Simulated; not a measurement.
# LiF (Fm-3m): F_i (8-fold void), q = −1

Wanted: the geometry of F_i (8-fold void) at charge −1 in LiF (Fm-3m), and the states that it brings. We take a cell of 54 host atoms with 1 F put in.

Program: an electronic-structure code. Level of theory: plane-wave PAW DFT, PBEsol and HSE06; relaxation and single points of a defect supercell at fixed charge in a uniform background. Results are calculated unless marked as measured.

### Step 1. Set-up

The cell holds 55 atoms: 27 Li and 28 F. Cell: a = 8.499 Å, b = 8.499 Å, c = 8.499 Å, α = 60.0°, β = 60.0°, γ = 60.0°. It derives from LiF (space group Fm-3m). Nearest the centre at fractional (0.083, 0.750, 0.750): F55 at 0.00 Å, Li17 at 1.73 Å, F54 at 1.73 Å, F16 at 1.73 Å, F12 at 1.73 Å, Li5 at 1.73 Å, Li13 at 1.73 Å, Li35 at 1.73 Å. The cell carries charge −1.

As a file:

```xyz
55
Lattice="0.0000 6.0099 6.0099 6.0099 0.0000 6.0099 6.0099 6.0099 0.0000" Properties=species:S:1:pos:R:3 pbc="T T T"
Li    0.0000    0.0000    0.0000
F     2.0033    2.0033    2.0033
Li    2.0033    2.0033    0.0000
F     4.0066    4.0066    2.0033
Li    4.0066    4.0066    0.0000
F     6.0099    6.0099    2.0033
Li    2.0033    0.0000    2.0033
F     4.0066    2.0033    4.0066
Li    4.0066    2.0033    2.0033
F     6.0099    4.0066    4.0066
Li    6.0099    4.0066    2.0033
F     8.0132    6.0099    4.0066
Li    4.0066    0.0000    4.0066
F     6.0099    2.0033    6.0099
Li    6.0099    2.0033    4.0066
F     8.0132    4.0066    6.0099
Li    8.0132    4.0066    4.0066
F    10.0165    6.0099    6.0099
Li    0.0000    2.0033    2.0033
F     2.0033    4.0066    4.0066
Li    2.0033    4.0066    2.0033
F     4.0066    6.0099    4.0066
Li    4.0066    6.0099    2.0033
F     6.0099    8.0132    4.0066
Li    2.0033    2.0033    4.0066
F     4.0066    4.0066    6.0099
Li    4.0066    4.0066    4.0066
F     6.0099    6.0099    6.0099
Li    6.0099    6.0099    4.0066
F     8.0132    8.0132    6.0099
Li    4.0066    2.0033    6.0099
F     6.0099    4.0066    8.0132
Li    6.0099    4.0066    6.0099
F     8.0132    6.0099    8.0132
Li    8.0132    6.0099    6.0099
F    10.0165    8.0132    8.0132
Li    0.0000    4.0066    4.0066
F     2.0033    6.0099    6.0099
Li    2.0033    6.0099    4.0066
F     4.0066    8.0132    6.0099
Li    4.0066    8.0132    4.0066
F     6.0099   10.0165    6.0099
Li    2.0033    4.0066    6.0099
F     4.0066    6.0099    8.0132
Li    4.0066    6.0099    6.0099
F     6.0099    8.0132    8.0132
Li    6.0099    8.0132    6.0099
F     8.0132   10.0165    8.0132
Li    4.0066    4.0066    8.0132
F     6.0099    6.0099   10.0165
Li    6.0099    6.0099    8.0132
F     8.0132    8.0132   10.0165
Li    8.0132    8.0132    8.0132
F    10.0165   10.0165   10.0165
F     9.0148    5.0082    5.0082
```

The host's dielectric constants go in as inputs: 2.09 for the electrons alone, 9.46 with the ions, from a response run on this crystal (DFPT, PBEsol) at that run's own cell.

The cell's shortest repeat is 8.5 Å.

### Step 2. Relaxation, PBEsol

Random displacements of about 0.05 Å break the site symmetry at the start, so that the relaxation can reach a distorted minimum if there is one. Forces are taken at one point at (¼, ¼, ¼). The cell holds 1 electron more than the neutral one, with a uniform background that keeps it neutral on the whole.

The input, qm1.relax/input.yaml:

```yaml
crystal:
  lattice:
    - [0.0, 2.00329385, 2.00329385]
    - [2.00329385, 0.0, 2.00329385]
    - [2.00329385, 2.00329385, 0.0]
  atoms:
    - { symbol: Li, position: [0.0, 0.0, 0.0] }
    - { symbol: F, position: [0.5, 0.5, 0.5] }
  supercell: [3, 3, 3]
  defects: [{ interstitial: { symbol: F, position: [0.083333, 0.75, 0.75] } }]
total_charge: -1
basis:
  ecutwfc: 420
  xc_grid: 2
hamiltonian:
  xc: pbesol
  pseudopotentials: { kind: paw, paw: { folder: soft_1 }, xc_functional: pbe }
kpoints:
  mp_grid: { grid: [1, 1, 1], shift: [0.25, 0.25, 0.25] }
scf:
  occupations: { method: fixed }
  max_iter: 60
output:
  forces: true
  charged_corrections:
    epsilon: 2.09
    static_epsilon: 9.46
    defect_position: [0.083333, 0.75, 0.75]
relax:
  f_tol: 0.02
  max_steps: 60
  random_displacement: { amplitude: 0.05, seed: 909 }
checkpoint:
  write: "../qm1.relax.run"
  compress: false
  write_wavefunctions: true
  write_every: 100000
```

The run is started by

```console
dft run input.yaml --threads 4 --pin off --max-ram 14131MiB --backend cpu --events-out ev --progress --plain --runs-dir out
```

Numbers of over 12 decimals in the logs are rounded to 6 here.

Output:

```text
[... repeated set-up lines and file paths are left out, and long positions are rounded to six places ...]
Engine: dft, aarch64-unknown-linux-gnu
Pseudopotentials: kind: paw
Pseudopotential: Li, paw, valence charge 3, recommended cutoff 420 eV (normal), soft_1/Li.paw
Pseudopotential: F, paw, valence charge 7, recommended cutoff 420 eV (normal), soft_1/F.paw
Functional definition: PBEsol
  exchange = pbesol_x
  correlation = pbesol_c
Crystal: 55 atoms, lattice volume = 434.138 Å³
Basis set: ecut = 420 eV, 8441 PW (Γ), exchange–correlation on 120×120×120 points (8 copies of the dense FFT grid, shifted against one another)
Bands: 194, of which v1, the nominal top of the filled ones, is band 139 counted from 1 (138 counted from 0)
Symmetry: 1 space group operations
k-points: 1
Non-local potential: Li, projectors of the file, l = 0: 3, l = 1: 2, l = 2: 1
Non-local potential: F, projectors of the file, l = 0: 2, l = 1: 2, l = 2: 1
PAW form: soft (Blöchl's): semilocal exchange-correlation on the pseudo side does not see the compensation charge
PAW frozen core: F, regenerated for the run's functional, and the local potential with it (the file was generated under x = pbe(κ = 0.804, μ = 0.219515), c = pbe(β = 0.066725))
PAW one-centre angular grid: Li, 110 points (default); XC on 64 Gauss nodes
PAW one-centre angular grid: F, 110 points (default); XC on 64 Gauss nodes
Initial density: superposition of atomic densities (chi_scale 0.1, normalization cell, long waves kept (reshape's long-wave potential 0.26 eV rms))
Initial wavefunctions: pseudopotential atomic-orbital guess
Functional: x = pbesol(κ = 0.804, μ = 0.123457), c = pbesol(β = 0.046)
SCF iter   1: F=—  HF=-27959.742870 eV  |F-HF|=—  |Δ(HF+E_count)|=         —  Δρ=6.84e-2  dr2=1.14e1  ethr=3.10e-3  ⟨swp⟩=5.0  Hψ=632  notcnv=0  defer=46
preconditioner: auto → Resta (q_TF=auto, 2.533 Å⁻¹)  ε∞=2.9  [insulator: Δε(μ)=3.995 eV  Ē_g=19.598 eV  n_scr=112 (ndim 8)  ℏωp=26.7 eV  f_vac=0.000  ε∞_Penn≈2.9]
SCF iter   2: F=—  HF=-27960.220876 eV  |F-HF|=—  |Δ(HF+E_count)|=   4.78e-1  Δρ=3.42e-2  dr2=2.66e0  ethr=3.10e-3  ⟨swp⟩=2.0  Hψ=296  notcnv=0  defer=46
SCF iter   3: F=—  HF=-27960.880836 eV  |F-HF|=—  |Δ(HF+E_count)|=   6.60e-1  Δρ=1.40e-2  dr2=5.53e-1  ethr=9.58e-4  ⟨swp⟩=3.0  Hψ=288  notcnv=0  defer=53
SCF iter   4: F=—  HF=-27960.970907 eV  |F-HF|=—  |Δ(HF+E_count)|=   9.01e-2  Δρ=1.73e-3  dr2=7.42e-3  ethr=1.99e-4  ⟨swp⟩=2.0  Hψ=234  notcnv=0  defer=53
SCF iter   5: F=—  HF=-27960.981746 eV  |F-HF|=—  |Δ(HF+E_count)|=   1.08e-2  Δρ=1.03e-3  dr2=2.55e-3  ethr=2.67e-6  ⟨swp⟩=2.0  Hψ=318  notcnv=0  defer=53
SCF iter   6: F=—  HF=-27960.981143 eV  |F-HF|=—  |Δ(HF+E_count)|=   6.04e-4  Δρ=1.61e-4  dr2=7.54e-5  ethr=9.18e-7  ⟨swp⟩=3.0  Hψ=237  notcnv=0  defer=53
SCF iter   7: F=-27960.981193 eV  HF=-27960.981192 eV  |F-HF|=1.14e-6  |Δ(HF+E_count)|=   4.95e-5  Δρ=3.71e-5  dr2=5.51e-6  ethr=3.60e-9  ⟨swp⟩=4.0  Hψ=485  notcnv=0
SCF 1 converged in 7 iterations: F = -27960.981193 eV  dr2 = 5.51e-6
  greatest PAW one-centre occupation: 1.000 electrons in one spin orbital (limit 2), on the Li atom at site 16 (counted from 0), in its partial waves of l = 0
relax step   1: F+E_penalty+E_count = -27960.98119324 eV  Δ(F+E_penalty+E_count) = +0.000e0 eV  max|allowed force component| = 7.989e0 eV/Å  Δτ_max = 0.0000 Å  (7 SCF iters, dr2 threshold 1.00e-5 eV, accepted)
[... the SCF cycles and remarks between the steps are left out from here to the last step ...]
relax step   2: F+E_penalty+E_count = -27966.44559783 eV  Δ(F+E_penalty+E_count) = -5.464e0 eV  max|allowed force component| = 3.359e0 eV/Å  Δτ_max = 0.1949 Å  (6 SCF iters, dr2 threshold 1.00e-4 eV, accepted)
relax step   3: F+E_penalty+E_count = -27968.87057643 eV  Δ(F+E_penalty+E_count) = -2.425e0 eV  max|allowed force component| = 8.645e-1 eV/Å  Δτ_max = 0.2000 Å  (6 SCF iters, dr2 threshold 1.00e-4 eV, accepted)
relax step   4: F+E_penalty+E_count = -27969.12083869 eV  Δ(F+E_penalty+E_count) = -2.503e-1 eV  max|allowed force component| = 3.531e-2 eV/Å  Δτ_max = 0.1061 Å  (5 SCF iters, dr2 threshold 4.95e-5 eV, accepted)
relax step   5: F+E_penalty+E_count = -27969.12085077 eV  Δ(F+E_penalty+E_count) = -1.208e-5 eV  max|allowed force component| = 3.529e-2 eV/Å  Δτ_max = 0.0000 Å  (5 SCF iters, accepted)
SCF iter   1: F=—  HF=-27969.121030 eV  |F-HF|=—  |Δ(HF+E_count)|=         —  Δρ=2.73e-4  dr2=1.06e-4  ethr=3.58e-7  ⟨swp⟩=4.0  Hψ=359  notcnv=0  defer=53
SCF iter   2: F=—  HF=-27969.121033 eV  |F-HF|=—  |Δ(HF+E_count)|=   3.61e-6  Δρ=1.32e-4  dr2=2.24e-5  ethr=3.81e-8  ⟨swp⟩=2.0  Hψ=291  notcnv=0  defer=47
SCF iter   3: F=—  HF=-27969.121386 eV  |F-HF|=—  |Δ(HF+E_count)|=   3.52e-4  Δρ=4.29e-5  dr2=4.46e-6  ethr=8.06e-9  ⟨swp⟩=2.0  Hψ=236  notcnv=0  defer=47
SCF iter   4: F=—  HF=-27969.121386 eV  |F-HF|=—  |Δ(HF+E_count)|=   9.03e-8  Δρ=7.81e-6  dr2=1.58e-7  ethr=1.60e-9  ⟨swp⟩=2.0  Hψ=236  notcnv=0  defer=47
SCF iter   5: F=-27969.121386 eV  HF=-27969.121386 eV  |F-HF|=2.91e-8  |Δ(HF+E_count)|=   3.09e-8  Δρ=4.38e-6  dr2=4.53e-8  ethr=3.60e-11  ⟨swp⟩=4.0  Hψ=475  notcnv=0
SCF 6 converged in 5 iterations: F = -27969.121386 eV  dr2 = 4.53e-8
relax step   6: F+E_penalty+E_count = -27969.12138572 eV  Δ(F+E_penalty+E_count) = -5.350e-4 eV  max|allowed force component| = 9.421e-3 eV/Å  Δτ_max = 0.0039 Å  (5 SCF iters, accepted)
NSCF: frozen V_eff on 1 k-points
the band table was solved once a step of the walk had ended and its energy, with any forces and stress, was formed, with the checks that follow a solve (924 applications of the Hamiltonian). They found nothing against the state; [...]
SCF converged after 5 iterations
Free energy (F): -27969.121386 eV
Harris-Foulkes:  -27969.121386 eV  (|F-HF|=2.91e-8)
Internal energy: -27969.121386 eV  (E = F + TS)
E sigma→0 (E₀):  -27969.121386 eV
Fermi energy:    2.928037 eV
--- Per-component energies (eV) ---
  E_band       = -3117.749367
  E_kinetic    = 6051.097291
  E_local      = -18018.779191  (includes V_loc(G=0)·N_el)
  E_nonlocal   = 1935.532378
  E_hartree    = 6257.741622
  E_xc         = -2405.905913
  E_vxc        = -3108.493548  (∫ρ·V_xc dr)
  E_paw        = -6168.137147  (= ΣΔE_a)
  E_vpaw       = -2492.622023  (= ΣTr[D̂ρ^β])
  E_aug_tail   = 0.027296  (compensation charges beyond the density's cutoff)
  E_ewald      = -15621.886116
  E_core_change = 1.188395  (= ΣΔE_core)
  E_smearing   = -0.000000  (= −TS)
  E_closure    = 0.000000  (closes the sum)
  E_deformation_potential = -15.990046  (in the stress; not in F)
  Σ components = -27969.121386   (vs F -27969.121386, Δ=0.00e0)
--- Forces (eV/Å), atoms counted from 1 ---
  atom   1  Li     0.00215806    -0.00095382     0.00120836
  atom   2  F     -0.00013111     0.00176632     0.00205356
  [... 2 atoms left out ...]
  atom   5  Li    -0.00115012     0.00442759     0.00056452
  [... 6 atoms left out ...]
  atom  12  F     -0.00307925    -0.00942164    -0.00118335
  atom  13  Li     0.00562492    -0.00545525     0.00174381
  [... 2 atoms left out ...]
  atom  16  F      0.00428740     0.00419598     0.00022693
  atom  17  Li    -0.00464436     0.00703627    -0.00120360
  atom  18  F      0.00235729    -0.00535066    -0.00442049
  [... 16 atoms left out ...]
  atom  35  Li    -0.00331889    -0.00370161     0.00236897
  [... 12 atoms left out ...]
  atom  48  F     -0.00052625    -0.00267475    -0.00150916
  [... 5 atoms left out ...]
  atom  54  F      0.00119982     0.00740127     0.00152335
  atom  55  F     -0.00518857     0.00317331    -0.00158236
  max |Σ_I F_I| component: 1.73e-5 eV/Å
--- Charged-cell corrections in eV (Makov–Payne, q = -1.000 e, ε = 9.460) ---
  F (periodic)     = -27969.121386  (uncorrected; the corrections below are reported, never added to it)
  E_corr1          = +0.290309  (monopole, q²α_M/2εL)
  F Makov-Payne    = -27968.831076  (F + E_corr1; no measured alignment; for a localised charge, not one spread in a band: unchecked)
  no potential alignment in this run, which stands beside a crystal: run the host's input off dft write-host-input, and read the two finished runs by dft place-levels (neither reads a slab, a wire or a sheet, whose cell leaves a vacuum)
--- Band table (eV) ---
  k-point 0: bands = ["-39.2952", "-39.2757", "-39.2735", "-39.2728", [... 186 left out ...] "19.0546", "19.2799", "19.2859", "19.5255"]
--- Relaxed structure (6 steps of the walk, 6 accepted, 0 SCFs on fresh bases) ---
  F+E_penalty+E_count = -27969.12138572 eV   max|allowed force component| = 9.421e-3 eV/Å
  atoms:
    - { symbol: Li, position: [0.003131, 0.001108, 0.001791] }
    - { symbol: F, position: [0.164075, 0.169262, 0.170113] }
    [... 2 atoms left out ...]
    - { symbol: Li, position: [-0.002201, 0.003999, 0.665854] }
    [... 6 atoms left out ...]
    - { symbol: F, position: [0.188789, 0.435378, 0.857480] }
    - { symbol: Li, position: [0.001330, 0.663580, 0.003333] }
    [... 2 atoms left out ...]
    - { symbol: F, position: [0.187794, 0.855500, 0.434828] }
    - { symbol: Li, position: [-0.002780, 0.669555, 0.665657] }
    - { symbol: F, position: [0.190179, 0.854956, 0.856268] }
    [... 16 atoms left out ...]
    - { symbol: Li, position: [0.334770, 0.666047, 0.668609] }
    [... 12 atoms left out ...]
    - { symbol: F, position: [0.832622, 0.499655, 0.834294] }
    [... 5 atoms left out ...]
    - { symbol: F, position: [0.766433, 0.856205, 0.854763] }
    - { symbol: F, position: [0.082229, 0.751863, 0.750997] }
```

It took 21 s on 4 threads of Arm Neoverse V1, shared host; peak memory 0.8 GiB.

Relaxation path:

| step | energy less that of the first step (eV) | largest force component (eV/Å) |
| --- | --- | --- |
| 1 | 0.0000 | 7.9887 |
| 2 | -5.4644 | 3.3595 |
| 3 | -7.8894 | 0.8645 |
| 4 | -8.1396 | 0.0353 |
| 5 | -8.1397 | 0.0353 |
| 6 | -8.1402 | 0.0094 |

The atoms that moved most (Å, from the sites as typed, ahead of the random displacement, the mean shift of all atoms taken out):

| atom | dx | dy | dz | length |
| --- | --- | --- | --- | --- |
| F18 | 0.261 | 0.275 | 0.270 | 0.465 |
| F54 | 0.259 | -0.277 | -0.266 | 0.464 |
| F16 | -0.266 | -0.269 | 0.258 | 0.458 |
| F12 | -0.251 | 0.274 | -0.257 | 0.452 |
| Li25 | -0.027 | 0.029 | -0.027 | 0.048 |
| Li41 | 0.027 | -0.028 | -0.027 | 0.047 |
| Li3 | -0.028 | -0.023 | 0.028 | 0.046 |
| Li31 | 0.025 | 0.024 | 0.027 | 0.044 |

The largest force component ends at 0.0094 eV/Å, within the tolerance of 0.02 eV/Å. The energy fell by 8.14 eV, counted from the randomly displaced start.

Neighbours of F55 at the end:

| atom | distance (Å) |
| --- | --- |
| Li5 | 1.750 |
| Li13 | 1.751 |
| Li35 | 1.753 |
| Li17 | 1.753 |
| F54 | 2.192 |
| F16 | 2.194 |
| F18 | 2.195 |
| F12 | 2.196 |

(Part 1 of 2 ends here.)

[Logs are printed without paths, hosts, clocks, repeated set-up lines and the standing remarks that a program may print on its own settings, such as how far it seeks lower states.]

[Hosts, paths, dates, database ids (printed as entryN), source tags and the programs' standing remarks are cut or masked in the printed files.]

[A defect's name tells the site on which it was built; relaxed atoms can leave that site.]

[For some hosts the program warned that the k-mesh of the response run may be too coarse for force constants and the static dielectric constant; such warnings are not shown here.]
